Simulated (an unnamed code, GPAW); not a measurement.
# HfS2 (model structure): accuracy against cost in an optics calculation, part 2 of 2

Which mesh, basis and number of bands does the spectrum of HfS2 (model structure) need? The cell is first relaxed with the unnamed code.

GPAW 26.7.0; DFT, PBE, plane-wave PAW (GPAW data sets), scalar-relativistic, RPA, optical limit.

So far. Step 5 (Dielectric function, RPA): The most distinct maxima of the absorbance of the free sheet, E ∥ x lie at 2.78, 6.39 and 13.34 eV, the highest at 6.39 eV.  Step 6 (K-mesh of the sum at mesh points): From 12×12×1 on, the result stays within 1 % of the last run. The curve still moves by 10 % between the last two runs.

## (7) Number of bands (continued)

The runs together. Absorbance of the free sheet against photon energy; read off at these points:

```
photon energy (eV)  16 bands (%)  26 bands (%)  57 bands (%)
              0.00             0             0             0
              0.20       0.00224       0.00226       0.00229
              0.40       0.00920       0.00929       0.00942
              0.60        0.0219        0.0221        0.0224
              0.80        0.0422        0.0425        0.0432
              1.00        0.0737        0.0742        0.0754
              1.20         0.123         0.124         0.126
              1.40         0.205         0.206         0.210
              1.60         0.352         0.353         0.361
              1.80         0.663         0.664         0.681
              2.00          1.53          1.53          1.58
              2.20          3.51          3.53          3.65
              2.40          7.14          7.16          7.38
              2.60          9.98          9.92          10.1
              2.80          11.4          11.2          11.2
              3.00          7.42          7.10          6.95
              3.20          5.18          4.97          4.90
              3.40          5.86          5.58          5.47
              3.60          4.28          4.01          3.89
              3.80          3.33          3.16          3.09
              4.00          3.53          3.39          3.34
              4.20          3.98          3.82          3.77
              4.40          4.21          4.09          4.06
              4.60          5.28          5.10          5.08
              4.80          4.75          4.63          4.62
              5.00          5.78          5.71          5.75
              5.20          8.79          8.65          8.74
              5.40          11.6          11.2          11.3
              5.47          11.7          11.3          11.3
```

From 39 bands on, the result stays within 1 % of the last run.

## (8) Local-field cutoff

This series holds local fields. The dielectric matrix grows with this cutoff, and its cost grows faster.

df.py reads:

```python
from gpaw.response.df import DielectricFunction

df = DielectricFunction('full.gpw', frequencies={'type': 'nonlinear', 'domega0': 0.03, 'omega2': 8},
                        ecut=10,
                        eta=0.15,
                        nbands=57,
                        truncation='2D',
                        txt='df.txt')
for direction in ['x']:
    df.get_polarizability(xc='RPA', direction=direction, filename=f'df_{direction}.csv')
```

The other runs of the series differ from it in this setting alone.

```
local-field cutoff  static polarisability along x (Å)  against the last (%)  main peak (eV)  curve against the last (%)
             10 eV                              4.048                +14.75            6.15                        16.8
             20 eV                              3.665                 +3.88            6.20                         7.5
             40 eV                              3.579                 +1.44            6.25                         4.6
             60 eV                              3.563                 +1.01            6.37                         3.3
            100 eV                              3.528                 +0.00            6.42                         0.0
```

The runs together. Table of absorbance of the free sheet by photon energy; read off at these points:

```
photon energy (eV)  10 eV (%)  40 eV (%)  100 eV (%)
              0.00          0          0           0
              0.50     0.0181     0.0152      0.0150
              1.00     0.0911     0.0759      0.0752
              1.50      0.337      0.276       0.272
              2.00       2.04       1.60        1.57
              2.50       11.3       9.25        9.05
              2.74       12.2       11.0        11.1
              2.78       12.0       11.2        11.3
              3.00       6.82       6.80        7.10
              3.50       4.71       4.73        5.06
              4.00       3.56       3.32        3.39
              4.50       5.23       4.76        4.62
              5.00       6.82       5.95        5.32
              5.50       13.0       11.4        10.5
              6.00       13.4       11.7        10.6
              6.12       14.5       13.1        11.9
              6.23       14.4       13.3        12.3
              6.50       13.6       13.0        12.4
              7.00       12.7       12.3        12.0
              7.50       10.0       10.0        10.1
              8.00       9.65       9.46        9.39
              8.50       9.15       8.54        8.50
              9.00       9.96       9.21        9.42
              9.50       9.04       7.82        8.24
              9.75       10.4       8.99        9.42
             10.00       9.63       8.43        9.21
             10.50       7.68       6.34        7.12
             11.00       6.82       5.07        5.42
             11.50       6.34       4.11        4.29
             12.00       7.05       4.36        4.38
             12.50       7.24       5.02        4.95
             13.00       7.55       5.00        4.97
             13.25       8.21       5.67        5.63
             13.50       7.46       5.47        5.41
             14.00       6.70       5.64        5.48
             14.50       5.41       5.32        5.19
```

The last two runs still differ by 1.0 %, so the local-field cutoff isn't converged to 1 % within this series. The whole curve is within 5 % from 40 eV on.

## (9) Summary of results

```
k-mesh of the sum at mesh points : 12×12×1 (3.590 Å)
number of bands                  : 39 bands (3.543 Å)
local-field cutoff               : not converged (3.528 Å)
```

In words: Settings that hold the static response within 1 %: number of bands: 39 bands; k-mesh of the sum at mesh points: 12×12×1. Not converged here: local-field cutoff. The static response is most sensitive to the number of bands, where the cheapest run is off by 16.7 %. For the whole curve within 5 %: local-field cutoff: 40 eV. Converging each setting alone doesn't prove that they hold together. Convergence concerns the numerics only. Excitons and phonon-assisted transitions are missing; PBE gaps are as a rule too small, which pulls the onset down and the polarisability up. Spin-orbit coupling is left out although heavy atoms are present. The sum runs over mesh points, so small or evenly spaced maxima can still be ripples of the mesh. GPAW gives the polarisability directly, with the Coulomb interaction cut off across the sheet. In this version of GPAW the matrix elements of the optical limit are incomplete, which can lower ε − 1 by up to a tenth where first-row anions or d states rule, and shift it by more in d metals. Besides steps told in other documents, this task had 1 step that the program refused or didn't finish; those not told in a step above aren't shown.

[Machine, clock and banner lines and Python warnings are left out of the logs.]

[Logs are printed without paths, hosts, clocks, repeated set-up lines and the standing remarks that a program may print on its own settings, such as how far it seeks lower states.]

[Hosts, paths, dates, database ids (printed as entryN), source tags and the programs' standing remarks are cut or masked in the printed files.]
